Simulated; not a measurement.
# G0W0 on several functionals: In2S3 (R-3c)

How much of the starting functional survives in the G0W0 gap of In2S3 (R-3c)?

Main program and level: unnamed code; G0W0 on several functionals, plane waves, PAW.

In doubt: masses and optical values from hybrid runs of this build are listed as unsure (step 4), which bears on the screening that GW takes from such a start.

### 1. The starting structure

Symmetry: R-3c, No. 167, trigonal system. The conventional cell has a = 6.561 Å, b = 6.561 Å, c = 17.570 Å, α = 90.00°, β = 90.00°, γ = 120.00°. Nearest to In lie 6 S at 2.55 to 2.69 Å. S has 4 In at 2.55 to 2.69 Å nearest. Farther neighbours and most contacts between anions are not listed.

Geometry: measured cell, ions relaxed with PBEsol. The runs that relaxed it are not among those shown. The default PAW set here is soft_2. Its files were made with PBE.

### 2. G0W0 on LDA

G0W0 replaces the xc potential by the self-energy, built once from these orbitals. Only a window of levels is corrected, while the sums run over the empty bands that the input names.

This step: G0W0 on LDA, plane waves, PAW.

Contents of input.yaml:

```yaml
crystal:
  lattice:
    - [3.2805, 1.8939975581, 5.8566666667]
    - [-3.2805, 1.8939975581, 5.8566666667]
    - [0.0, -3.7879951162, 5.8566666667]
  atoms:
    - { symbol: In, position: [0.3554877276, 0.3554877276, 0.3554877276] }
    - { symbol: In, position: [0.1445122724, 0.1445122724, 0.1445122724] }
    - { symbol: In, position: [0.6445122724, 0.6445122724, 0.6445122724] }
    - { symbol: In, position: [0.8554877276, 0.8554877276, 0.8554877276] }
    - { symbol: S, position: [0.5471086967, 0.9528913033, 0.25] }
    - { symbol: S, position: [0.25, 0.5471086967, 0.9528913033] }
    - { symbol: S, position: [0.9528913033, 0.25, 0.5471086967] }
    - { symbol: S, position: [0.4528913033, 0.0471086967, 0.75] }
    - { symbol: S, position: [0.75, 0.4528913033, 0.0471086967] }
    - { symbol: S, position: [0.0471086967, 0.75, 0.4528913033] }
kpoints:
  mp_grid: { grid: [4, 4, 4] }
hamiltonian:
  xc: lda
scf:
  occupations: { method: fixed }
gw:
  n_empty_bands: 1098
  ecut_chi: 170.0
  qp_bands: [v3, c3]
  qp_kpoints: band_edges
  screening: { model: contour_deformation }
```

The run is started by

```bash
$ dft run input.yaml --threads 3 --pin off --max-ram 92160MiB --backend cuda --events-out ev --progress --plain --runs-dir out --devices 1 --max-vram 13GiB
```

Numbers of over 12 decimals in the logs are rounded to 6 here.

Log:

```text
GPUs: using 1 of 1 available (devices: 1).
Engine: dft, x86_64-unknown-linux-gnu
Pseudopotentials: kind: paw
Pseudopotential: In, paw, valence charge 13, recommended cutoff 420 eV (normal), In.paw
Pseudopotential: S, paw, valence charge 6, recommended cutoff 420 eV (normal), S.paw
Functional definition: SPW92
  exchange = slater_x
  correlation = pw_c
device memory: the entry about to start is reckoned to put 4.2 GiB on a device that reports 44.5 GiB free (of which the cap on the GPU budget leaves the run 13.0 GiB)
GPU FFT provider: cuFFT
GPU libraries: cuBLAS 13.8.2, cuFFT 12.4.0, cuSOLVER 12.3.4
Crystal: 10 atoms, lattice volume = 218.334 Å³
Basis set: ecut = 420 eV, 4243 PW (Γ)
Bands: 54, of which v1, the nominal top of the filled ones, is band 44 counted from 1 (43 counted from 0)
Symmetry: 12 space group operations
Space group: R-3c (ITA 167), of the structure as read, at distance tolerance 6.0e-5 Å
k-points: 13 of 64
Non-local potential: In, projectors of the file, l = 0: 2, l = 1: 2, l = 2: 2, l = 3: 2
Non-local potential: S, projectors of the file, l = 0: 2, l = 1: 2, l = 2: 2
PAW form: soft (Blöchl's): semilocal exchange-correlation on the pseudo side does not see the compensation charge
PAW frozen core: In, regenerated for the run's functional, and the local potential with it (the file was generated under x = pbe(κ = 0.804, μ = 0.219515), c = pbe(β = 0.066725))
PAW frozen core: S, regenerated for the run's functional, and the local potential with it (the file was generated under x = pbe(κ = 0.804, μ = 0.219515), c = pbe(β = 0.066725))
PAW one-centre angular grid: In, 590 points (default); XC on 64 Gauss nodes
PAW one-centre angular grid: S, 110 points (default); XC on 64 Gauss nodes
Initial density: superposition of atomic densities (neutral atoms: chi_scale 0, normalization atom), corrected by the library's trained network
Initial wavefunctions: pseudopotential atomic-orbital guess
GPU buffer pool allocated for 110592 grid points (all kernels)
GPU transforms: local potential and band sums: pruned to the plane-wave sphere, on 48×48×48
Functional: x = slater, c = lda
SCF iter   1: F=—  HF=-27051.612584 eV  |F-HF|=—  |Δ(HF+E_count)|=         —  Δρ=8.64e-3  dr2=1.42e-1  ethr=1.77e-3  ⟨swp⟩=5.1  Hψ=2252  notcnv=0  defer=101
preconditioner: auto → Resta (q_TF=auto, 2.345 Å⁻¹)  ε∞=4.2  [insulator: Δε(μ)=0.315 eV  Ē_g=13.188 eV  n_scr=58 (ndim 8)  ℏωp=23.6 eV  f_vac=0.018  ε∞_Penn≈4.2]
SCF iter   2: F=—  HF=-27051.573137 eV  |F-HF|=—  |Δ(HF+E_count)|=   3.94e-2  Δρ=3.87e-3  dr2=2.65e-2  ethr=1.62e-4  ⟨swp⟩=3.0  Hψ=1417  notcnv=0  defer=104
SCF iter   3: F=—  HF=-27051.564436 eV  |F-HF|=—  |Δ(HF+E_count)|=   8.70e-3  Δρ=6.21e-4  dr2=5.98e-4  ethr=3.01e-5  ⟨swp⟩=3.0  Hψ=1234  notcnv=0  defer=104
SCF iter   4: F=—  HF=-27051.564357 eV  |F-HF|=—  |Δ(HF+E_count)|=   7.91e-5  Δρ=6.98e-5  dr2=1.30e-5  ethr=6.79e-7  ⟨swp⟩=2.8  Hψ=968  notcnv=0  defer=104
SCF iter   5: F=—  HF=-27051.564358 eV  |F-HF|=—  |Δ(HF+E_count)|=   1.67e-7  Δρ=2.74e-5  dr2=1.96e-6  ethr=1.48e-8  ⟨swp⟩=2.0  Hψ=1197  notcnv=0  defer=76
SCF iter   6: F=—  HF=-27051.564358 eV  |F-HF|=—  |Δ(HF+E_count)|=   3.62e-7  Δρ=7.07e-6  dr2=1.82e-7  ethr=2.23e-9  ⟨swp⟩=3.0  Hψ=1220  notcnv=0  defer=76
SCF iter   7: F=-27051.564358 eV  HF=-27051.564358 eV  |F-HF|=2.95e-10  |Δ(HF+E_count)|=   7.86e-8  Δρ=1.41e-6  dr2=8.23e-9  ethr=1.14e-10  ⟨swp⟩=11.1  Hψ=2801  notcnv=0
SCF 1 converged in 7 iterations: F = -27051.564358 eV  dr2 = 8.23e-9
  greatest PAW one-centre occupation: 0.986 electrons in one spin orbital (limit 2), on the In atom at site 3 (counted from 0), in its partial waves of l = 2
device memory: the entry about to start is reckoned to put 5.3 GiB (of the 5.3 GiB reckoned in all, the device holds 0.1 GiB already) on a device that reports 46.9 GiB free (of which the cap on the GPU budget leaves the run 12.9 GiB)
NSCF: frozen V_eff on 13 k-points
the band table was solved once the SCF had ended and its energy, with any forces and stress, was formed, with the checks that follow a solve (2788 applications of the Hamiltonian). They found nothing against the state; the energy, forces and stress were not computed again (output.eigenvalues in the input reference)
device memory: the entry about to start is reckoned to put 9.2 GiB on a device that reports 47.0 GiB free (of which the cap on the GPU budget leaves the run 13.0 GiB)
NSCF: frozen V_eff on 13 k-points
G₀W₀ screening: q 1/13
[... further progress lines ...]
device memory: the entry about to start is reckoned to put 1.2 GiB on a device that reports 48.0 GiB free (of which the cap on the GPU budget leaves the run 13.0 GiB)
NSCF: frozen V_eff on 1 k-points
device memory: the entry about to start is reckoned to put 1.3 GiB on a device that reports 48.0 GiB free (of which the cap on the GPU budget leaves the run 13.0 GiB)
NSCF: frozen V_eff on 1 k-points
device memory: the entry about to start is reckoned to put 1.2 GiB on a device that reports 47.7 GiB free (of which the cap on the GPU budget leaves the run 13.0 GiB)
NSCF: frozen V_eff on 1 k-points
SCF converged after 7 iterations
Free energy (F): -27051.564358 eV
Harris-Foulkes:  -27051.564358 eV  (|F-HF|=2.95e-10)
Internal energy: -27051.564358 eV  (E = F + TS)
E sigma→0 (E₀):  -27051.564358 eV
Fermi energy:    6.796057 eV
--- Per-component energies (eV) ---
  E_band       = -172.685070
  E_kinetic    = 1621.689115
  E_local      = -5767.539936  (includes V_loc(G=0)·N_el)
  E_nonlocal   = 1665.137347
  E_hartree    = 2249.865985
  E_xc         = -1428.287339
  E_vxc        = -927.355920  (∫ρ·V_xc dr)
  E_paw        = -19486.470513  (= ΣΔE_a)
  E_vpaw       = -1264.348671  (= ΣTr[D̂ρ^β])
  E_aug_tail   = 0.000112  (compensation charges beyond the density's cutoff)
  E_ewald      = -5908.016460
  E_core_change = 2.057331  (= ΣΔE_core)
  E_smearing   = -0.000000  (= −TS)
  E_closure    = 0.000000  (closes the sum)
  Σ components = -27051.564358   (vs F -27051.564358, Δ=0.00e0)
--- Band table (eV; the first three rows and the last of 13) ---
  k-point 0: bands = [... 40 lower, 6.5821, 6.5821, 6.6279, 6.6279, 7.1983, 9.1907, 9.6107, 11.7313, ... 6 higher]
  k-point 1: bands = [... 40 lower, 6.1975, 6.1986, 6.6563, 6.7961, 8.7666, 9.1042, 9.9407, 10.7356, ... 6 higher]
  k-point 2: bands = [... 40 lower, 5.8659, 5.8659, 6.6745, 6.6745, 9.0258, 9.0258, 9.9253, 9.9253, ... 6 higher]
  k-point 12: bands = [... 40 lower, 6.5639, 6.5639, 6.5639, 6.5639, 8.9333, 8.9333, 10.1917, 10.1917, ... 6 higher]
--- G₀W₀: contour deformation, 8 samples at zero and on the imaginary axis and 2 off it, 64 q-points, 1098 empty bands' worth ---
  eigenvalues of the whole cell's RPA ε∞ on this k-mesh (on a slab, of 1 + 4πα/V) = 11.4763, 13.8726, 13.8726; static W/v taken at q = 0 is 0.076437
  gw.qp_kpoints: band_edges: 13 of 13 stored k-points solved, in 1 pass; an edge of the gap read off the rows below is read off those points alone
    ik  band        ε_KS         Σx   Σc(E_QP)       V_xc       Z   E_QP_lin       E_QP  E_QP is
     0    42      6.5821   -18.8947     1.8898   -16.5590  0.7206     6.1132     6.1362  root
     0    43      6.6279   -18.1723     1.9655   -15.7730  0.7149     6.1735     6.1941  root
     0    44      6.6279   -18.1723     1.9655   -15.7730  0.7149     6.1735     6.1941  root
     0    45      7.1983   -12.5641    -3.6526   -16.5746  0.7667     7.5661     7.5562  root
     0    46      9.1907   -11.3960    -3.7553   -15.4258  0.7347     9.4702     9.4651  root
     0    47      9.6107    -8.9638    -4.2217   -13.5508  0.7581     9.9875     9.9760  root
     1    42      6.1986   -18.3409     2.1272   -15.7688  0.7101     5.7299     5.7536  root
     1    43      6.6563   -18.2313     1.9615   -15.8325  0.7150     6.1976     6.2190  root
     1    44      6.7961   -18.4636     1.9420   -16.0777  0.7155     6.3296     6.3522  root
     1    45      8.7666   -12.6331    -3.6420   -16.5766  0.7506     9.0742     9.0681  root
     1    46      9.1042   -11.4029    -3.7083   -15.3854  0.7377     9.3833     9.3784  root
     1    47      9.9407   -10.3599    -4.3268   -15.0625  0.7431    10.3294    10.3165  root
     2    42      5.8659   -17.9027     2.1888   -15.2819  0.7056     5.4123     5.4339  root
     2    43      6.6745   -18.4035     1.9357   -16.0280  0.7162     6.2129     6.2347  root
     2    44      6.6745   -18.4035     1.9357   -16.0280  0.7162     6.2129     6.2347  root
     2    45      9.0258   -10.7250    -3.8487   -14.8898  0.7493     9.3492     9.3419  root
     2    46      9.0258   -10.7250    -3.8487   -14.8898  0.7493     9.3492     9.3419  root
     2    47      9.9253   -11.1956    -4.3863   -15.9723  0.7419    10.3300    10.3156  root
     3    42      6.3297   -18.4822     1.9741   -16.0703  0.7166     5.8702     5.8919  root
     3    43      6.5384   -18.0757     2.0131   -15.6240  0.7134     6.0780     6.0997  root
     3    44      6.6539   -18.7247     1.8577   -16.4323  0.7202     6.1985     6.2193  root
     3    45      8.9639   -12.2151    -3.6535   -16.1530  0.7428     9.2536     9.2483  root
     3    46      9.2107   -11.7812    -3.7983   -15.8780  0.7440     9.5154     9.5092  root
     3    47     10.0743   -10.4043    -4.3890   -15.1713  0.7396    10.4653    10.4522  root
[...]
11    46      9.3548   -10.9877    -4.0339   -15.3642  0.7466     9.7065     9.6974  root
    11    47      9.8381   -10.4325    -4.3035   -15.1089  0.7463    10.2233    10.2110  root
    12    42      6.5639   -18.5033     1.9815   -16.0775  0.7161     6.0968     6.1196  root
    12    43      6.5639   -18.5033     1.9815   -16.0775  0.7161     6.0968     6.1196  root
    12    44      6.5639   -18.5033     1.9815   -16.0775  0.7161     6.0968     6.1196  root
    12    45      8.9333   -10.6858    -3.9337   -14.9551  0.7511     9.2775     9.2689  root
    12    46      8.9333   -10.6858    -3.9337   -14.9551  0.7511     9.2775     9.2689  root
    12    47     10.1917    -9.5689    -4.3771   -14.3145  0.7555    10.5721    10.5602  root
```

It took 3.2 min on 1 × NVIDIA H100 80GB HBM3 (shared by 6 runs) with 3 threads of AMD EPYC 7R13 (Zen 3), shared host; peak memory 5.3 GiB.

Numbers from this step:

```yaml
bands_summed: 1142
rpa_eps_infinity_on_this_mesh_eigenvalues: 11.48, 13.87, 13.87
plane_waves_in_the_screening_matrix: 1087
q_points_in_the_mesh: 64
g0w0_gap_on_the_mesh: 1.204 eV
k_of_the_valence_top: 0, 0, 0.25
k_of_the_conduction_bottom: 0, 0, 0
starting_gap_on_the_mesh: 0.4022 eV
z_at_the_valence_top: 0.7155
z_at_the_conduction_bottom: 0.7667
least_direct_g0w0_gap_on_the_computed_points: 1.362 eV
```

The gap on the mesh goes from 0.40 eV to 1.20 eV, a correction of +0.80 eV. Between the two edge states, bare exchange in place of the xc potential would open the gap by 6.40 eV, and correlation takes back 5.59 eV.

### 3. G0W0 on PBEsol

One-shot GW remembers its start. Another functional's orbitals and levels show by how much.

This step: G0W0 on PBEsol, plane waves, PAW.

input.yaml: that of step 2 with these lines changed.

```diff
@@ -19,3 +19,3 @@
 hamiltonian:
-  xc: lda
+  xc: pbesol
 scf:
```

Log:

```text
GPUs: using 1 of 1 available (devices: 1).
[...]
GPU FFT provider: cuFFT
GPU libraries: cuBLAS 13.8.2, cuFFT 12.4.0, cuSOLVER 12.3.4
Crystal: 10 atoms, lattice volume = 218.334 Å³
Basis set: ecut = 420 eV, 4243 PW (Γ)
Bands: 54, of which v1, the nominal top of the filled ones, is band 44 counted from 1 (43 counted from 0)
[... 1 set-up line as in the run before ...]
[...]
k-points: 13 of 64
[...]
GPU buffer pool allocated for 110592 grid points (all kernels)
[...]
SCF iter   1: F=—  HF=-27416.771491 eV  |F-HF|=—  |Δ(HF+E_count)|=         —  Δρ=5.51e-3  dr2=8.64e-2  ethr=1.77e-3  ⟨swp⟩=5.1  Hψ=2253  notcnv=0  defer=101
[...]
SCF iter   7: F=-27416.745158 eV  HF=-27416.745158 eV  |F-HF|=5.16e-9  |Δ(HF+E_count)|=   1.06e-7  Δρ=1.34e-6  dr2=5.91e-9  ethr=1.14e-10  ⟨swp⟩=11.3  Hψ=2800  notcnv=0
SCF 1 converged in 7 iterations: F = -27416.745158 eV  dr2 = 5.91e-9
[...]
NSCF: frozen V_eff on 13 k-points
[...]
G₀W₀ screening: q 1/13
[... further progress lines ...]
[...]
SCF converged after 7 iterations
Free energy (F): -27416.745158 eV
[...]
Internal energy: -27416.745158 eV  (E = F + TS)
E sigma→0 (E₀):  -27416.745158 eV
Fermi energy:    6.947894 eV
[...]
--- Band table (eV; the first three rows and the last of 13) ---
  k-point 0: bands = [... 40 lower, 6.7340, 6.7340, 6.7829, 6.7829, 7.5091, 9.4150, 9.8498, 11.9439, ... 6 higher]
  k-point 1: bands = [... 40 lower, 6.3491, 6.3550, 6.8106, 6.9479, 9.0315, 9.3316, 10.1870, 10.9872, ... 6 higher]
  k-point 2: bands = [... 40 lower, 6.0271, 6.0271, 6.8279, 6.8279, 9.2685, 9.2685, 10.1824, 10.1824, ... 6 higher]
  k-point 12: bands = [... 40 lower, 6.7175, 6.7175, 6.7175, 6.7175, 9.1865, 9.1865, 10.4578, 10.4578, ... 6 higher]
[...]
0    42      6.7340   -18.8862     1.9320   -16.3704  0.7310     6.1254     6.1502  root
     0    43      6.7829   -18.1708     2.0073   -15.5919  0.7253     6.1883     6.2113  root
     0    44      6.7829   -18.1708     2.0073   -15.5919  0.7253     6.1883     6.2113  root
     0    45      7.5091   -12.3748    -3.6302   -16.1596  0.7775     7.6643     7.6637  root
     0    46      9.4150   -11.2758    -3.7111   -15.1305  0.7464     9.5592     9.5586  root
     0    47      9.8498    -8.8405    -4.1528   -13.2120  0.7693    10.0701    10.0685  root
     1    42      6.3550   -18.4821     1.9279   -15.9872  0.7292     5.7655     5.7880  root
     1    43      6.8106   -18.2296     2.0032   -15.6516  0.7254     6.2123     6.2359  root
[...]
12    44      6.7175   -18.5010     2.0229   -15.8960  0.7265     6.1106     6.1354  root
    12    45      9.1865   -10.5769    -3.8880   -14.6475  0.7620     9.3700     9.3690  root
    12    46      9.1865   -10.5769    -3.8880   -14.6475  0.7620     9.3700     9.3690  root
    12    47     10.4578    -9.4283    -4.3111   -13.9416  0.7669    10.6615    10.6600  root
```

Wall time 3.3 min (1 × NVIDIA H100 80GB HBM3 (shared by 6 runs) with 3 threads); peak memory 5.4 GiB; 5.7 min of CPU time.

This step gave:

| Quantity | Value |
| --- | --- |
| bands summed | 1142 |
| RPA ε∞ on this mesh (eigenvalues) | 10.22, 11.21, 11.21 |
| plane waves in the screening matrix | 1087 |
| q-points in the mesh | 64 |
| G0W0 gap on the mesh | 1.295 eV |
| k of the valence top | 0, 0, 0.25 |
| k of the conduction bottom | 0, 0, 0 |
| starting gap on the mesh | 0.5612 eV |
| Z at the valence top | 0.7259 |
| Z at the conduction bottom | 0.7775 |
| least direct G0W0 gap on the computed points | 1.452 eV |

Against the run with 4×4×4 mesh, 1098 empty bands, screening to 170 eV on LDA, the gap moves by +0.09 eV, while the start moved by +0.16 eV.

### 4. G0W0 on HSE06

This step: G0W0 on HSE06, plane waves, PAW.

input.yaml: that of step 3 with these lines changed.

```diff
@@ -19,3 +19,3 @@
 hamiltonian:
-  xc: pbesol
+  xc: hse06
 scf:
```

Log:

```text
GPUs: using 1 of 1 available (devices: 1).
[...]
davidson cushion auto → on  (no smearing: the cushion is to keep the highest requested band from converging to the state above it; pin scf.eigensolver.cushion to override)
[...]
GPU FFT provider: cuFFT
GPU libraries: cuBLAS 13.8.2, cuFFT 12.4.0, cuSOLVER 12.3.4
Crystal: 10 atoms, lattice volume = 218.334 Å³
Basis set: ecut = 420 eV, 4243 PW (Γ)
[...]
1    42      5.8393   -18.4491     1.7581   -16.4211  0.7723     5.5684     5.5694  root
     1    43      6.2846   -18.3598     1.8314   -16.2589  0.7697     6.0140     6.0150  root
[...]
12    44      6.1807   -18.5850     1.8375   -16.4759  0.7705     5.9081     5.9091  root
    12    45      9.6976   -10.1011    -3.8461   -13.9332  0.8029     9.6836     9.6836  root
    12    46      9.6976   -10.1011    -3.8461   -13.9332  0.8029     9.6836     9.6836  root
    12    47     11.0801    -8.9332    -4.1592   -13.0105  0.8061    10.9984    10.9983  root
[key lines of the parts left out:]
Free energy (F): -27828.429121 eV
Fermi energy:    6.422098 eV
```

Run time: 6 min. Hardware: 1 × NVIDIA H100 80GB HBM3 (shared by 6 runs) with 3 threads; peak memory 5.8 GiB.

This step gave:

- bands summed: 1142
- RPA ε∞ on this mesh (eigenvalues): 6.366, 6.541, 6.541
- plane waves in the screening matrix: 1087
- G0W0 gap on the mesh: 1.842 eV
- k of the valence top: 0, 0, 0.25
- k of the conduction bottom: 0, 0, 0
- starting gap on the mesh: 1.640 eV
- least direct G0W0 gap on the computed points: 2.002 eV

Against the run with 4×4×4 mesh, 1098 empty bands, screening to 170 eV on PBEsol, the gap moves by +0.55 eV, while the start moved by +1.08 eV.

### 5. Side by side

All on the 4×4×4 mesh with 1098 empty bands and screening to 170 eV. Times are wall times on 1 × NVIDIA H100 80GB HBM3 (shared by 6 runs) with 3 threads of AMD EPYC 7R13 (Zen 3), shared host, good to a factor of about two.

| start | starting gap (eV) | shift (eV) | G0W0 gap (eV) | RPA ε∞ (harmonic mean) | Z (valence, conduction) | time |
| --- | --- | --- | --- | --- | --- | --- |
| LDA | 0.40 | +0.80 | 1.20 | 12.97 | 0.72, 0.77 | 3.2 min |
| PBEsol | 0.56 | +0.73 | 1.30 | 10.86 | 0.73, 0.78 | 3.3 min |
| HSE06 | 1.64 | +0.20 | 1.84 | 6.48 | 0.77, 0.81 | 6 min |

The parts of the quasiparticle energy at the two band edges (eV; QP = start + Σx + Σc − Vxc):

| run | edge | start | Σx | Σc | Vxc | Z | QP |
| --- | --- | --- | --- | --- | --- | --- | --- |
| LDA | valence top | 6.80 | -18.46 | 1.94 | -16.08 | 0.72 | 6.35 |
| LDA | conduction bottom | 7.20 | -12.56 | -3.65 | -16.57 | 0.77 | 7.56 |
| PBEsol | valence top | 6.95 | -18.46 | 1.98 | -15.90 | 0.73 | 6.37 |
| PBEsol | conduction bottom | 7.51 | -12.37 | -3.63 | -16.16 | 0.78 | 7.66 |
| HSE06 | valence top | 6.42 | -18.57 | 1.81 | -16.48 | 0.77 | 6.15 |
| HSE06 | conduction bottom | 8.06 | -11.72 | -3.73 | -15.38 | 0.81 | 7.99 |

For a hybrid start, Vxc holds its share of exact exchange.

### 6. What came out

```json
{
 "G0W0@LDA": "1.20 eV (start 0.40 eV)",
 "G0W0@PBEsol": "1.30 eV (start 0.56 eV)",
 "G0W0@HSE06": "1.84 eV (start 1.64 eV)",
 "known limits": "not at the basis limit; no spin-orbit coupling"
}
```

In words: The starting gaps span 1.24 eV and the G0W0 gaps 0.64 eV. Between LDA and HSE06, 0.64 eV of the 1.24 eV survives, 52 %. The smallest correction, +0.20 eV, is on HSE06, the start nearest to reproducing itself. Bands and cutoff are finite, so the gap is not at the basis limit. The miss can reach some tenths of an eV and take either sign; the mesh is an error of its own. The many-body steps are scalar-relativistic: spin-orbit coupling is not in them.

[Paths, hosts, dates, memory and timing lines, banners, echoed tables and standing remarks are left out of the program output.]

[Logs are printed without paths, hosts, clocks, repeated set-up lines and the standing remarks that a program may print on its own settings, such as how far it seeks lower states.]

[Runs of the session that timed out or met a known fault of the program may be left out.]

[Cells called generated may have been cut or substituted from an entry of the Crystallography Open Database or the Materials Project.]

[Hosts, paths, dates, database ids (printed as entryN), source tags and the programs' standing remarks are cut or masked in the printed files.]
